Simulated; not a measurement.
# SiO2 (P3_121): B_i (void), q = +1, part 2 of 2

Wanted: the geometry of B_i (void) at charge +1 in SiO2 (P3_121), and the states that it brings. We take a cell of 72 host atoms with 1 B put in.

Plane-wave PAW DFT, r2SCAN; relaxation and single points of a defect supercell at fixed charge in a uniform background.

So far. Step 2 (Geometry, r2SCAN): Among the atoms that came to bonding distance: O59–B73 1.35 Å (from 2.27).

## Step 3: Single point on the relaxed structure

Level of this step: plane-wave PAW DFT, r2SCAN; single point of a charged defect supercell on the structure relaxed with r2SCAN; PAW set soft_1.

The relaxed structure is kept and the sampling changed to a 2×2×2 shifted mesh. This run also reports how far each state near the gap is spread.

The sampling is now a 2×2×2 shifted mesh.

qp1.point/input.yaml

```yaml
crystal:
  checkpoint: "../qp1.relax.run"
  host: checkpoint
total_charge: 1
basis:
  ecutwfc: 500
  xc_grid: 2
hamiltonian:
  xc: r2scan
  pseudopotentials: { kind: paw, paw: { folder: soft_1 } }
kpoints:
  mp_grid: { grid: [2, 2, 2], shift: [0.5, 0.5, 0.5] }
scf:
  occupations: { method: fermi_dirac, width: 0.01 }
  max_iter: 80
output:
  forces: true
  eigenvalues: true
  charged_corrections:
    epsilon: [2.49, 2.49, 2.52]
    static_epsilon: [4.64, 4.64, 4.86]
    defect_position: [1.0, 0.173454, 0.083333]
  eigenstates: { localisation: true }
  populations: true
  band_densities: [{ bands: [v1, v1] }, { bands: [c1, c1] }]
  write_density: true
  write_potential: true
  volumetric_format: npy
checkpoint:
  read: "../qp1.relax.run"
  write: "../qp1.point.run"
  compress: false
  write_wavefunctions: false
  write_every: 100000
```

Command:

```
> dft run input.yaml --threads 4 --pin off --max-ram 15073MiB --backend cpu --events-out ev --progress --plain --runs-dir out
```

Numbers of over 12 decimals in the logs are rounded to 6 here.

What it wrote:

```text
[...]
crystal.checkpoint: the structure is that of <dir>, a `relax` run, at its step 20: its result, under r2scan at a charge of 1 e; 73 atoms read, 0 with a starting moment; crystal.structure_sha256 for this input is
[...]
Crystal: 73 atoms, lattice volume = 908.797 Å³
Basis set: ecut = 500 eV, 23025 PW (Γ), exchange–correlation on 144×144×160 points (8 copies of the dense FFT grid, shifted against one another)
Bands: 266, of which v1, the nominal top of the filled ones, is band 193 counted from 1 (192 counted from 0)
Symmetry: 1 space group operations
[...]
k-points: 4 of 8 (time reversal used)
[...]
SCF iter   4: F=-42879.107545 eV  HF=-42879.107545 eV  |F-HF|=1.35e-8  |Δ(HF+E_count)|=   1.14e-7  Δρ=2.70e-6  dr2=5.28e-8  dr2_τ=2.59e-9  ethr=2.59e-11  ⟨swp⟩=13.5  Hψ=8993  notcnv=0
SCF 1 converged in 4 iterations: F = -42879.107545 eV  dr2 = 5.28e-8
[...]
SCF converged after 4 iterations
Free energy (F): -42879.107545 eV
[...]
Internal energy: -42879.107545 eV  (E = F + TS)
E sigma→0 (E₀):  -42879.107545 eV
Fermi energy:    5.742637 eV
[...]
--- Forces (eV/Å), atoms counted from 1 ---
  atom   1  Si     0.00212945     0.00550730    -0.00340380
  atom   2  Si    -0.00043355    -0.00116340    -0.00359770
  [... 3 atoms left out ...]
  atom   6  O     -0.00135272     0.00424750    -0.00042000
  atom   7  O     -0.00375290    -0.00352944    -0.00330682
  [... 5 atoms left out ...]
  atom  13  O     -0.00538074    -0.00619674     0.00885117
  [... 25 atoms left out ...]
  atom  39  Si    -0.00061138    -0.00318212     0.00326159
  [... 3 atoms left out ...]
  atom  43  O      0.00424762    -0.00196288    -0.01018744
  atom  44  O      0.00079825     0.00141685    -0.00047951
  [... 9 atoms left out ...]
  atom  54  O      0.00627239     0.00073033    -0.00776435
  [... 4 atoms left out ...]
  atom  59  O      0.00995540     0.01075407    -0.00915203
  [... 13 atoms left out ...]
  atom  73  B     -0.00801586    -0.01007460     0.00688753
  max |Σ_I F_I| component: 1.63e-3 eV/Å
[...]
F Makov-Payne    = n/a  (the rows are of the electrons' constant alone; dft place-levels tells what screens the charge)
[...]
--- Band table (eV) ---
[...]
[... further k-points left out ...]
--- Löwdin populations: 73 sites ---
  site symbol       q [e]
     0     Si      2.1978
     1     Si      2.1927
  [... 3 atoms left out ...]
     5      O      6.7851
     6      O      6.7748
  [... 5 atoms left out ...]
    12      O      6.7761
  [... 25 atoms left out ...]
    38     Si      2.2055
  [... 3 atoms left out ...]
    42      O      6.7703
    43      O      6.7688
  [... 9 atoms left out ...]
    53      O      6.7703
  [... 4 atoms left out ...]
    58      O      6.5070
  [... 13 atoms left out ...]
    72      B      2.7877
  spilling = 0.013506 (of n_electrons = 386.000000)
--- Band densities, each state counted as filled ---
  window                                       electrons  max residual (eV)  cut levels
  bands: [v1, v1]                               2.000000             1.2e-9           0
  bands: [c1, c1]                               2.000000             1.6e-4           0
```

Wall time 2 min (4 threads of Arm Neoverse V2, shared host); peak memory 5.5 GiB.

Under r2SCAN at a 2×2×2 shifted mesh the largest force component on this structure is 0.01 eV/Å.

From eigenstates.tsv, first k-point; energies on the run's zero. The participation number counts the atoms that a state is spread over, of 73; bands count from 0.

```csv
spin,band,energy (eV),occupation,participation,largest share on,share
both,187,2.078,2.00,27.1,O52,0.08
both,188,2.105,2.00,29.5,O34,0.08
both,189,2.143,2.00,34.0,O32,0.05
both,190,2.160,2.00,29.5,O16,0.08
both,191,2.190,2.00,28.8,O18,0.06
both,192,3.920,2.00,2.4,B73,0.63
both,193,7.566,0.00,2.3,B73,0.66
both,194,8.132,0.00,2.4,B73,0.64
both,195,9.468,0.00,43.1,Si55,0.05
both,196,10.069,0.00,38.6,Si39,0.08
both,197,10.280,0.00,51.1,Si55,0.04
```

Under r2SCAN at the first k-point of a 2×2×2 shifted mesh, the highest filled state is spread over 2 of 73 atoms, and the lowest empty one, 3.65 eV above it, is spread over 2 of 73 atoms.

Löwdin populations of the atoms near the centre, and their excess over far atoms of the same element, which can also hold differences between inequivalent host sites (the log counts sites from 0):

```csv
atom,distance from the centre (Å),electrons,excess
B73,1.44,2.788,-
O6,2.18,6.785,-0.002
O54,2.28,6.770,-0.016
O59,2.40,6.507,-0.280
O7,2.40,6.775,-0.012
O44,2.43,6.769,-0.018
Si39,2.61,2.206,0.013
Si1,2.64,2.198,0.005
```

Smooth density of the highest filled band in the ac plane at fractional y = 0.173, through the centre, with atoms of O and Si within 0.45 Å of it.

Ten steps, logarithmic in the rise over the least value, from '0' (0.00 × 1e-2 Å⁻³) to '9' (9.24 × 1e-2 Å⁻³), each cell a mean:
```
9862232100000000000000001478
6536753100000000000000000246
3268851000000000110000000013
0246510000000000000000000000
0010000000000000000000000000
0000000000000000000000012332
1000000000000000000000012332
0000000000000000000012101221
0000011000000000000124300110
0000000000000000001223200000
0000000000000000001110000000
0000000000000000000000000000
0000000000000000000000000000
0000000000000000011000000000
0000000000000000010000000000
0000000000000000000000000100
0000000000000000000000000000
0000000000000000000000000011
0000000011000000000000000000
2210020344210000000000000012
5531366886420000001320001345
8763489996421000012432102567
9975266454310000001102103679
9985033111100000000001102589
```
Columns run along a (9.8 Å), rows up along c (10.8 Å). Atoms in or near the plane, at fractional coordinates: O at (0.13, 0.39), O at (0.23, 0.10), O at (0.20, 0.61), Si at (0.50, 0.34), O at (0.63, 0.40), O at (0.71, 0.10), O at (0.65, 0.89), O at (0.72, 0.62).

Smooth density of the lowest empty band in the ac plane at fractional y = 0.173, through the centre, with atoms of O and Si within 0.45 Å of it.

Ten steps, logarithmic in the rise over the least value, from '0' (0.000 Å⁻³) to '9' (0.090 Å⁻³), each cell a mean:
```
4310000000000000000000013455
0000000000000000000000000111
1002310000000000000000000000
0002210000000000000000000000
0000000000000000000000000000
0000000000000000000000001210
0000000000000000000000012210
0000000000000000000000001110
0000000000000000000002000000
0000000000000000000001000000
0000000000000000000000000000
0000000000000000000000000000
0000000000000000000000000000
0000000000000000000000000000
0000000000000000000000000000
0000000000000000000000000000
0000000000000000000000000121
0000000000000000000000001232
2221000000000000000000000111
5432001100000000011000013455
7653025400000000122224225778
9864124310000000123357436899
9864100110000000122135236899
8642000000000000011001025788
```
Columns run along a (9.8 Å), rows up along c (10.8 Å). Atoms in or near the plane, at fractional coordinates: O at (0.13, 0.39), O at (0.23, 0.10), O at (0.20, 0.61), Si at (0.50, 0.34), O at (0.63, 0.40), O at (0.71, 0.10), O at (0.65, 0.89), O at (0.72, 0.62).

Valence density in the ac plane at fractional y = 0.173, through the centre, with atoms of O and Si within 0.45 Å of it. It is the smooth field of the valence electrons, not physical close to the nuclei.

Ten steps, logarithmic in the rise over the least value, from '_' (0.0 e/Å³) to '@' (6.2 e/Å³), each cell a mean:
```
::::::::------::::::::::......::--======--::::::::::::::
::--==++++==--::..::::::::::::==**####++--::::::----::::
--==++**##++--......::----::--++##@@@@**==::..::::------
----++++**==::....::--====----++**####++--......--======
==--------::..__..::==++**++------==--::..____::--++++++
--::........____..::==++++==--::........____..::--++++++
::..____....::::..::--------::..____..::::::::::::------
______..--++++++--::........______..--++****++--::......
______::++%%%%##++--..____________::==##@@@@##==::..____
____..--++%%@@%%++--..____________::==##@@@@##==::______
____..::==**##**==::..____________..--++****++--..______
__....::--======--::::::..____..::------====--::::....__
..::==++++==--::--------::..::--++****==--::::----::::..
--++##%%%%**--::::--====--::--++%%@@%%**==::::--------::
==**%%@@@@**--....::--------==**%%@@@@**--::..::--------
--++######==::....::--====----++**##**==::....::--====--
------==--::..__..::--++++==----------::..__..::==++++==
--::......______..::--======--::....________..::==++++==
....______....::..::::----::....______........::::----::
________::--++++==::........________..--==----::........
______..--**%%%%##==::..__________..--**####++--..______
......::==##@@@@##==::____________::==##%%%%**--..____..
::......--**####**--..____________::==**####++--........
::::....::--====--::....________..::--==++==--::::..::::
```
Columns run along a (9.8 Å), rows up along c (10.8 Å). Atoms in or near the plane, at fractional coordinates: O at (0.13, 0.39), O at (0.23, 0.10), O at (0.20, 0.61), Si at (0.50, 0.34), O at (0.63, 0.40), O at (0.71, 0.10), O at (0.65, 0.89), O at (0.72, 0.62).

## Step 4: What came out

```yaml
charge: +1
total_moment: none, the run has no spin polarisation
energy_gained_in_the_first_finished_relaxation_of_this_state_as_set_up: 4.33 eV, from the start as set up
largest_displacement_from_the_places_given_at_the_start: 1.44 Å
neighbours_of_b73: O 1.35, O 2.53, Si 2.57, Si 2.58, O 2.74, O 2.74, Si 2.78, O 2.78 Å
highest_filled_state_at_the_first_k_point: spread over 2 of 73 atoms
lowest_empty_state_at_the_first_k_point: 3.65 eV above it, spread over 2 of 73 atoms
```

**Reading.** At charge +1 the cell relaxes by 4.33 eV from its start (a figure that depends in part on that start) in its first finished relaxation; after the last one (r2SCAN) atoms stand up to 1.44 Å from the places given at the start; at the first k-point the highest filled state is spread over 2 of 73 atoms and the lowest empty one lies 3.65 eV above it. The energy fell by 4.326 eV from the randomly displaced start; against the sites as typed, B73 ends farthest off, by 1.44 Å, once the mean shift is taken out. B73 ends 1.44 Å from where it was put, so the defect's name tells the start alone. What this leaves open: r2SCAN makes the gap too small and tends to spread out bound carriers.

[Logs are printed without paths, hosts, clocks, repeated set-up lines and the standing remarks that a program may print on its own settings, such as how far it seeks lower states.]

[Hosts, paths, dates, database ids (printed as entryN), source tags and the programs' standing remarks are cut or masked in the printed files.]

[A defect's name tells the site on which it was built; relaxed atoms can leave that site.]

[For some hosts the program warned that the k-mesh of the response run may be too coarse for force constants and the static dielectric constant; such warnings are not shown here.]
